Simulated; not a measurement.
Computed results, one entry a study.

## Structural relaxation of a frame of liquid Al2O3 from 2400 K (135 atoms)

The cell holds 135 atoms: 54 Al and 81 O. Cell: a = 11.608 Å, b = 11.608 Å, c = 11.608 Å, α = 90.0°, β = 90.0°, γ = 90.0°. 135 atoms (54 Al, 81 O) placed at random at 2.92 g/cm^3, melted at 4500 K for 20 ps at fixed volume with the Morse and Coulomb pair potential with partial charges (Pedone, Malavasi, Menziani, Cormack and Segre, J. Phys. Chem. B 110, 11780 (2006)). Snapshot at the end of a hold of 20 ps at 2400 K and fixed volume. The density is a measured one.; then relaxed.

- method: Kohn-Sham DFT, PBEsol, PAW (set soft_2), plane waves
- program: unnamed code
- settings of one run: cutoff 420 eV, 1×1×1 k-mesh, Fermi-Dirac occupations, smearing width 0.025 eV, threads 4, repeats 1×1×1
- cost: 3 runs, 4.8 min in all on 4 threads of Intel Xeon Platinum 8259CL at 2.50GHz (Skylake/Cascade Lake), shared host (the runs of this entry)
- notes: One k-point samples the zone, so gaps and level spacings can miss the band edges. Between filled and empty levels lie 2.93 eV (at Γ alone); a semilocal functional tends to put such gaps too low. In a disordered cell it changes from sample to sample and from frame to frame.
- energy change in the relaxation: -419.4 meV/atom
- r.m.s. displacement: 0.542 Å
- largest displacement: 1.22 Å
- free energy per atom: -547.6317 eV/atom
- pressure: -4.948 GPa
- r.m.s. force component: 0.00887 eV/Å
- spacing of highest filled and lowest empty level: 2.929 eV
- wall time of the 3 DFT runs: 4.8 min

Relaxation lowers the energy by 419 meV/atom and moves atoms by 0.54 Å r.m.s.; the r.m.s. force component goes from 2.5 to 0.0089 eV/Å, the pressure goes from 3.8 to -4.9 GPa, and the gap from 1.04 to 2.93 eV. By the final cutoffs 13 of 223 bonded pairs parted and 31 joined. From the first step to the last the energy fell by 56.624 eV, and the largest move was 1.22 Å (O58).

[Hosts, paths, dates, database ids (printed as entryN), source tags and the programs' standing remarks are cut or masked in the printed files.]
